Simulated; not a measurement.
# H (I4/mmm, 2 atoms in the cell): converging a phonon calculation

How do the frequencies of H (I4/mmm, 2 atoms in the cell) move with q mesh, k mesh and cutoff?

Method: DFT PBEsol, scalar-relativistic, plane waves, PAW.

Most raw output is cut from this account.

### 1. The structure

The structure is tetragonal, space group I4/mmm (No. 139). Conventional cell: a = 3.508 Å, b = 3.508 Å, c = 4.373 Å, α = 90.00°, β = 90.00°, γ = 90.00°. Nearest to H lie 1 H at 0.76 Å.

### 2. Relaxing to small forces for the phonons

Phonons need a cell at rest on their own settings, so the relaxation is repeated with tight tolerances on forces and stress on the k mesh and occupations of the first response run.

input.yaml reads:

```yaml
crystal:
  lattice:
    - [-1.7538633296, 1.7538633296, 2.1865338374]
    - [1.7538633296, -1.7538633296, 2.1865338374]
    - [1.7538633296, 1.7538633296, -2.1865338374]
  atoms:
    - { symbol: H, position: [0.9131797438, 0.9131797438, 0.0] }
    - { symbol: H, position: [0.0868202562, 0.0868202562, 0.0] }
kpoints:
  mp_grid: { grid: [12, 12, 12] }
hamiltonian:
  xc: pbesol
scf:
  occupations: { method: fixed }
output:
  forces: true
  stress: true
  eigenvalues: true
relax:
  adjacent_minimum: "off"
  f_tol: 0.001
  max_steps: 60
  cell: { stress_tol: 0.01 }
```

Started as:

```console
dft run input.yaml --threads 4 --pin off --max-ram 7168MiB --backend cpu --events-out ev --progress --plain --runs-dir out
```

The job ended after 3.5 s (4 threads of Intel Xeon 6975P-C (Granite Rapids), shared host; peak memory 0.34 GiB).

Relaxation path:

| step | energy less that of the first step (eV) | largest force component (eV/Å) | pressure (GPa) | volume (Å³) |
| --- | --- | --- | --- | --- |
| 1 | 0.0000 | 0.0016 | 0.02 | 26.90 |
| 2 | 0.0000 | 0.0001 | 0.02 | 26.94 |
| 3 | 0.0005 | 0.0044 | 0.01 | 27.45 |
| 4 | 0.0005 | 0.0003 | 0.00 | 27.46 |
| 5* | -0.0001 | 0.0004 | 0.02 | 27.46 |
| 6 | 0.0001 | 0.0001 | 0.01 | 27.61 |
| 7 | 0.0004 | 0.0014 | 0.00 | 27.97 |
| 8 | 0.0004 | 0.0000 | 0.00 | 27.97 |
| 9* | -0.0001 | 0.0001 | 0.01 | 27.97 |
| 10 | 0.0000 | 0.0000 | 0.01 | 28.05 |
| 11 | 0.0002 | 0.0006 | 0.00 | 28.30 |
| 12* | -0.0001 | 0.0006 | 0.00 | 28.30 |

Relaxation steps marked * repeat the geometry before them on a plane-wave basis chosen anew for their cell, so energy and pressure can jump there.

Forces are held to the 16 operations that the run works with; a distortion that breaks them can't arise in this run.

```
conventional cell, symmetrised  before  after  change
                         a (Å)   3.508  3.554  +1.3 %
                         b (Å)   3.508  3.554  +1.3 %
                         c (Å)   4.373  4.481  +2.5 %
              volume (Å³/atom)   13.45  14.15  +5.2 %
```

The relaxed structure:

```xyz
2
Lattice="-1.7769 1.7769 2.2404 1.7769 -1.7769 2.2404 1.7769 1.7769 -2.2404" Properties=species:S:1:pos:R:3 pbc="T T T"
H     0.0000    0.0000    4.1012
H     0.0000    0.0000    0.3796
```

This step gave:

```
pressure           : 0.003145 GPa
gap on the k-mesh  : 8.972 eV
volume per atom    : 14.15 Å³
direct gap on mesh : 9.555 eV
```

The largest force component left is 0.64 meV/Å and the pressure is 0.003 GPa, within the tolerances set. The cell now holds 14.15 Å³/atom.

### 3. The dispersion

Stability and thermal properties need the whole zone. Linear response on a 4×4×4 q mesh gives force constants as far as a supercell of that size would, and the tensors from the zone-centre run are typed in so that the long-range dipole term is interpolated apart.

input.yaml reads:

```yaml
crystal:
  lattice:
    - [-1.7769380921, 1.7769380921, 2.2404260514]
    - [1.7769380921, -1.7769380921, 2.2404260514]
    - [1.7769380921, 1.7769380921, -2.2404260514]
  atoms:
    - { symbol: H, position: [0.9152823842, 0.9152823842, 0.0] }
    - { symbol: H, position: [0.0847176158, 0.0847176158, 0.0] }
kpoints:
  mp_grid: { grid: [12, 12, 12] }
hamiltonian:
  xc: pbesol
scf:
  occupations: { method: fixed }
output:
  eigenvalues: true
phonons:
  method: dfpt
  qmesh: [4, 4, 4]
  temperatures: { t_max: 1000, t_step: 50 }
  qpath:
    path:
      - [[0.0, 0.0, 0.0], [0.0, 0.0, 0.5], [0.25, 0.25, 0.25], [0.0, 0.5, 0.0], [0.0, 0.0, 0.0], [0.5, 0.5, -0.5], [0.40726185, 0.59273815, -0.40726185]]
      - [[-0.40726185, 0.40726185, 0.40726185], [0.0, 0.0, 0.0]]
      - [[0.0, 0.0, 0.5], [-0.3145237, 0.3145237, 0.5]]
      - [[0.5, 0.5, -0.3145237], [0.5, 0.5, -0.5]]
    npoints: 10
  non_analytic_term:
    high_frequency_dielectric_tensor: [[1.3995, 0.0, 0.0], [0.0, 1.3995, 0.0], [0.0, 0.0, 1.5631]]
    born_effective_charges:
      - { species: H, tensor: [[0.0, 0.0, 0.0], [0.0, 0.0, 0.0], [0.0, 0.0, 0.0]] }
      - { species: H, tensor: [[0.0, 0.0, 0.0], [0.0, 0.0, 0.0], [0.0, 0.0, 0.0]] }
    source: "zone-centre run at this cell"
```

Elapsed: 24 s, on 4 threads; peak memory 0.69 GiB.

This step gave:

```
sum-rule residual before enforcement                    : 3.00e-5 eV/Å²
lowest frequency on the path                            : -125.5 cm⁻¹
point group                                             : 4/mmm
highest frequency on the path or at a solved wavevector : 4243 cm⁻¹
highest optical mode at the zone centre (no LO-TO term) : 4228 cm⁻¹
lowest optical zone-centre mode                         : 153.2 cm⁻¹
lowest mode on the q mesh (acoustic modes at Γ apart)   : -125.5 cm⁻¹
```

Frequencies (cm⁻¹) solved at each irreducible wavevector; negative means imaginary. Frequencies by wavevector, by row:

```csv
q in reciprocal lattice units,star,mode 1,mode 2,mode 3,mode 4,mode 5,mode 6
0 0 0,1,0,0,0,153.2,153.2,4228
0 0 0.25,4,18.1,52.3,70.3,86,184.1,4231
0 0 -0.5,2,-125.5,73.6,86.7,98.6,211.2,4234
0 0.25 0,8,41.7,44.4,74,121.6,166.7,4231
0 0.25 0.25,16,-24.8,69.4,78.2,96.3,177.7,4234
0 -0.5 0,4,58.9,64.6,78.2,104.7,177.7,4234
0 -0.5 0.25,8,62.5,72.8,94.5,111.9,140.8,4234
0.25 0.25 0.25,2,84.5,84.5,85.4,134.8,134.8,4234
0.25 0.25 -0.25,2,58.5,58.5,84.6,84.6,91.3,4235
0.25 -0.5 -0.5,8,-58.3,48.2,74.1,83.3,125.6,4239
0.25 -0.25 0.25,4,56.9,59.9,66.8,88.5,141.7,4235
0.25 -0.25 -0.5,4,-119.5,80.7,81.1,92.5,146.6,4238
-0.5 -0.5 -0.5,1,-113.2,-113.2,86.2,86.2,127.9,4243
```

Interpolated from a 4×4×4 q mesh. Phonon branches along the path, in cm⁻¹:

```
     point  branch 1  branch 2  branch 3  branch 4  branch 5  branch 6
         Γ         0         0         0       153       153      4228
   halfway        18        52        70        86       184      4231
         X      -126        74        87        99       211      4234
   halfway       -67        76        86        94       194      4234
         P        84        84        85       135       135      4234
   halfway        69        73        98       111       156      4234
         N        59        65        78       105       178      4234
   halfway        42        44        74       122       167      4231
         Γ         0         0         0       153       153      4228
   halfway        58        58        85        85        91      4235
         M      -113      -113        86        86       128      4243
   halfway      -110      -107        86        88       128      4243
         S       -98       -90        84        91       126      4242
jump to S0       -98       -90        84        91       126      4242
   halfway        48        59        78        94       154      4232
         Γ         0         0         0       153       153      4228
 jump to X      -126        74        87        99       211      4234
   halfway      -123        76        90        95       182      4236
         R      -117        36        84        91       131      4240
jump to G′      -117        36        84        91       131      4240
   halfway      -114       -93        86        88       127      4242
         M      -113      -113        86        86       128      4243
```

Symmetry leaves 13 wavevectors to solve. The lowest mode among them, the acoustic zeros apart, lies at q = (0, 0, -0.5) and is imaginary, 125.5i cm⁻¹, so the energy falls along it.

### 4. Another q mesh, q mesh 2×2×2

The q mesh is changed to 2×2×2, to see how far the force constants must reach.

input.yaml, as its differences from that of step 3:

```diff
@@ -18,3 +18,3 @@
   method: dfpt
-  qmesh: [4, 4, 4]
+  qmesh: [2, 2, 2]
   temperatures: { t_max: 1000, t_step: 50 }
```

Wall time 4.2 s (4 threads); peak memory 0.44 GiB.

Frequencies (cm⁻¹) solved at each irreducible wavevector; negative means imaginary. Frequencies by wavevector, by row:

| q in reciprocal lattice units | star | mode 1 | mode 2 | mode 3 | mode 4 | mode 5 | mode 6 |
| --- | --- | --- | --- | --- | --- | --- | --- |
| 0 0 0 | 1 | 0 | 0 | 0 | 153.2 | 153.2 | 4228 |
| 0 0 -0.5 | 2 | -125.5 | 73.6 | 86.7 | 98.6 | 211.2 | 4234 |
| 0 -0.5 0 | 4 | 58.9 | 64.6 | 78.2 | 104.7 | 177.7 | 4234 |
| -0.5 -0.5 -0.5 | 1 | -113.2 | -113.2 | 86.2 | 86.2 | 127.9 | 4243 |

Interpolated from a 2×2×2 q mesh, rough between the solved points. Phonon branches along the path, in cm⁻¹:

| point | branch 1 | branch 2 | branch 3 | branch 4 | branch 5 | branch 6 |
| --- | --- | --- | --- | --- | --- | --- |
| Γ | 0 | 0 | 0 | 153 | 153 | 4228 |
| halfway | -13 | 52 | 70 | 88 | 184 | 4231 |
| X | -126 | 74 | 87 | 99 | 211 | 4234 |
| halfway | -108 | 60 | 86 | 135 | 206 | 4234 |
| P | -52 | -52 | 86 | 183 | 183 | 4234 |
| halfway | -37 | 24 | 89 | 152 | 180 | 4234 |
| N | 59 | 65 | 78 | 105 | 178 | 4234 |
| halfway | 32 | 37 | 74 | 125 | 168 | 4231 |
| Γ | 0 | 0 | 0 | 153 | 153 | 4228 |
| halfway | -57 | -57 | 90 | 145 | 145 | 4235 |
| M | -113 | -113 | 86 | 86 | 128 | 4243 |
| halfway | -113 | -104 | 85 | 87 | 127 | 4243 |
| S | -111 | -71 | 82 | 89 | 124 | 4242 |
| jump to S0 | -111 | -71 | 82 | 89 | 124 | 4242 |
| halfway | 51 | 55 | 65 | 79 | 166 | 4233 |
| Γ | 0 | 0 | 0 | 153 | 153 | 4228 |
| jump to X | -126 | 74 | 87 | 99 | 211 | 4234 |
| halfway | -123 | 77 | 95 | 96 | 179 | 4236 |
| R | -117 | 57 | 83 | 90 | 122 | 4240 |
| jump to G′ | -117 | 57 | 83 | 90 | 122 | 4240 |
| halfway | -114 | -91 | 85 | 87 | 126 | 4242 |
| M | -113 | -113 | 86 | 86 | 128 | 4243 |

The highest branch reaches 4243 cm⁻¹ on this path, at M. A branch goes imaginary (drawn negative), down to -126 cm⁻¹ at X, so this structure is not a minimum of the harmonic energy.

### 5. Another q mesh, q mesh 3×3×3

The q mesh is changed to 3×3×3, to see how far the force constants must reach.

input.yaml, as its differences from that of step 4:

```diff
@@ -18,3 +18,3 @@
   method: dfpt
-  qmesh: [2, 2, 2]
+  qmesh: [3, 3, 3]
   temperatures: { t_max: 1000, t_step: 50 }
```

Elapsed: 11 s, on 4 threads; peak memory 0.68 GiB.

Frequencies (cm⁻¹) solved at each irreducible wavevector; negative means imaginary. Frequencies by wavevector, by row:

```csv
q in reciprocal lattice units,star,mode 1,mode 2,mode 3,mode 4,mode 5,mode 6
0 0 0,1,0,0,0,153.2,153.2,4228
0 0 0.3333,4,-81.6,63.9,80.2,85.8,198,4233
0 0.3333 0,8,51.1,55.2,90.6,102.3,172.4,4232
0 0.3333 0.3333,8,29.3,71.4,87.9,93.2,166.2,4235
0.3333 0.3333 -0.3333,2,-51.1,-51.1,74.7,74.7,111.5,4239
0.3333 -0.3333 0.3333,4,-66.2,-25.1,74,93.1,128.9,4239
```

### 6. Another q mesh, q mesh 6×6×6

The q mesh is changed to 6×6×6, to see how far the force constants must reach.

input.yaml, as its differences from that of step 5:

```diff
@@ -18,3 +18,3 @@
   method: dfpt
-  qmesh: [3, 3, 3]
+  qmesh: [6, 6, 6]
   temperatures: { t_max: 1000, t_step: 50 }
```

Wall time 70 s (4 threads); peak memory 0.69 GiB.

### 7. Side by side

Times are for 4 threads of Intel Xeon 6975P-C (Granite Rapids), shared host. The series side by side:

```csv
no.,q mesh,k-mesh,lowest frequency on the path (cm⁻¹),time,memory (GiB)
1,2×2×2,12×12×12,-125.5,4.2 s,0.44
2,3×3×3,12×12×12,-140.6,11 s,0.68
3,6×6×6,12×12×12,-125.5,70 s,0.69
```

The runs together. The phonon density of states by wavenumber; read off at these points; values in 1/cm⁻¹/cell:

```csv
wavenumber (cm⁻¹),"2×2×2, 12×12×12","3×3×3, 12×12×12","6×6×6, 12×12×12"
-125,0.00405,0.00317,0.00219
-75,0.0085,0.00373,0.00454
-25,0.00477,0.00187,0.00209
75,0.0350,0.0554,0.0556
125,0.0195,0.0134,0.0136
225,9.5e-4,4.8e-4,5.2e-4
375,0,0,0
475,0,0,0
575,0,0,0
725,0,0,0
825,0,0,0
925,0,0,0
1075,0,0,0
1175,0,0,0
1325,0,0,0
1425,0,0,0
1525,0,0,0
1675,0,0,0
1775,0,0,0
1875,0,0,0
2025,0,0,0
2125,0,0,0
2275,0,0,0
2375,0,0,0
2475,0,0,0
2625,0,0,0
2725,0,0,0
2825,0,0,0
2975,0,0,0
3075,0,0,0
3225,0,0,0
3325,0,0,0
3425,0,0,0
3575,0,0,0
3675,0,0,0
3775,0,0,0
3925,0,0,0
4025,0,0,0
4175,0,0,0
4225,0.02,0.02,0.02
4275,0,0,0
```

### 8. Another k mesh, k-mesh 4×4×4, q mesh 2×2×2

The k mesh is changed to 4×4×4 on a small fixed q mesh, to find the coarsest that serves.

input.yaml, the sections that differ from step 6:

```yaml
kpoints:
  mp_grid: { grid: [4, 4, 4] }
phonons:
  method: dfpt
  dielectric: true
  rigid_motions: translations
  qmesh: [2, 2, 2]
  temperatures: { t_max: 1000, t_step: 50 }
  qpath:
    path:
      - [[0.0, 0.0, 0.0], [0.0, 0.0, 0.5], [0.25, 0.25, 0.25], [0.0, 0.5, 0.0], [0.0, 0.0, 0.0], [0.5, 0.5, -0.5], [0.40726185, 0.59273815, -0.40726185]]
      - [[-0.40726185, 0.40726185, 0.40726185], [0.0, 0.0, 0.0]]
      - [[0.0, 0.0, 0.5], [-0.3145237, 0.3145237, 0.5]]
      - [[0.5, 0.5, -0.3145237], [0.5, 0.5, -0.5]]
    npoints: 10
# crystal, hamiltonian, scf, output: as in step 6
```

Elapsed: 1.3 s, on 4 threads; peak memory 0.37 GiB; 3.6 s of CPU time.

The run finished; it serves as a test, and its numbers are not taken as the result.

### 9. Another k mesh, k-mesh 6×6×6, q mesh 2×2×2

The k mesh is changed to 6×6×6 on a small fixed q mesh, to find the coarsest that serves.

input.yaml, as its differences from that of step 8:

```diff
@@ -9,3 +9,3 @@
 kpoints:
-  mp_grid: { grid: [4, 4, 4] }
+  mp_grid: { grid: [6, 6, 6] }
 hamiltonian:
```

Elapsed: 1.7 s, on 4 threads; peak memory 0.38 GiB.

The run finished; it serves as a test, and its numbers are not taken as the result.

### 10. Another k mesh, k-mesh 8×8×8, q mesh 2×2×2

The k mesh is changed to 8×8×8 on a small fixed q mesh, to find the coarsest that serves.

input.yaml, as its differences from that of step 9:

```diff
@@ -9,3 +9,3 @@
 kpoints:
-  mp_grid: { grid: [6, 6, 6] }
+  mp_grid: { grid: [8, 8, 8] }
 hamiltonian:
```

Wall time 2.7 s (4 threads); peak memory 0.4 GiB; 8 s of CPU time.

Frequencies (cm⁻¹) solved at each irreducible wavevector; negative means imaginary. Frequencies by wavevector, by row:

```
q in reciprocal lattice units  star  mode 1  mode 2  mode 3  mode 4  mode 5  mode 6
                        0 0 0     1       0       0       0   153.8   153.8    4228
                     0 0 -0.5     2  -124.8    73.6    86.7    98.9   211.5    4234
                     0 -0.5 0     4    59.2    64.6    79.3   104.8   178.1    4234
               -0.5 -0.5 -0.5     1  -112.5  -112.5    86.4    86.4     128    4243
```

The highest optical mode at the zone centre (no LO-TO term) is 4227.6 cm⁻¹, +0.0 cm⁻¹ against the base run.

### 11. Another k mesh, q mesh 2×2×2

The k mesh is changed to 12×12×12 on a small fixed q mesh, to find the coarsest that serves.

input.yaml, as its differences from that of step 10:

```diff
@@ -9,3 +9,3 @@
 kpoints:
-  mp_grid: { grid: [8, 8, 8] }
+  mp_grid: { grid: [12, 12, 12] }
 hamiltonian:
```

Elapsed: 5.7 s, on 4 threads; peak memory 0.47 GiB.

The highest optical mode at the zone centre (no LO-TO term) is 4227.6 cm⁻¹, +0.0 cm⁻¹ against the base run.

### 12. Another k mesh, k-mesh 18×18×18, q mesh 2×2×2

The k mesh is changed to 18×18×18 on a small fixed q mesh, to find the coarsest that serves.

input.yaml, as its differences from that of step 11:

```diff
@@ -9,3 +9,3 @@
 kpoints:
-  mp_grid: { grid: [12, 12, 12] }
+  mp_grid: { grid: [18, 18, 18] }
 hamiltonian:
```

It took 19 s on 4 threads; peak memory 0.71 GiB; 67 s of CPU time.

Frequencies (cm⁻¹) solved at each irreducible wavevector; negative means imaginary. Frequencies by wavevector, by row:

| q in reciprocal lattice units | star | mode 1 | mode 2 | mode 3 | mode 4 | mode 5 | mode 6 |
| --- | --- | --- | --- | --- | --- | --- | --- |
| 0 0 0 | 1 | 0 | 0 | 0 | 153.1 | 153.1 | 4228 |
| 0 0 -0.5 | 2 | -125.6 | 73.7 | 86.7 | 98.8 | 211.1 | 4234 |
| 0 -0.5 0 | 4 | 59.1 | 64.7 | 78 | 104.8 | 177.6 | 4234 |
| -0.5 -0.5 -0.5 | 1 | -113.4 | -113.4 | 86.4 | 86.4 | 127.9 | 4243 |

The highest optical mode at the zone centre (no LO-TO term) is 4227.6 cm⁻¹, +0.0 cm⁻¹ against the base run.

### 13. The series together

Times are for 4 threads of Intel Xeon 6975P-C (Granite Rapids), shared host. The series side by side:

```csv
no.,k-mesh,lowest mode on the q mesh (acoustic modes at Γ apart) (cm⁻¹),highest frequency on the path or at a solved wavevector (cm⁻¹),time,memory (GiB)
1,8×8×8,-124.8,4243,2.7 s,0.4
2,12×12×12,-125.5,4243,5.7 s,0.47
3,18×18×18,-125.6,4243,19 s,0.71
```

(Part 1 of 2 ends here.)

[Logs are printed without paths, hosts, clocks, repeated set-up lines and the standing remarks that a program may print on its own settings, such as how far it seeks lower states.]

[Hosts, paths, dates, database ids (printed as entryN), source tags and the programs' standing remarks are cut or masked in the printed files.]
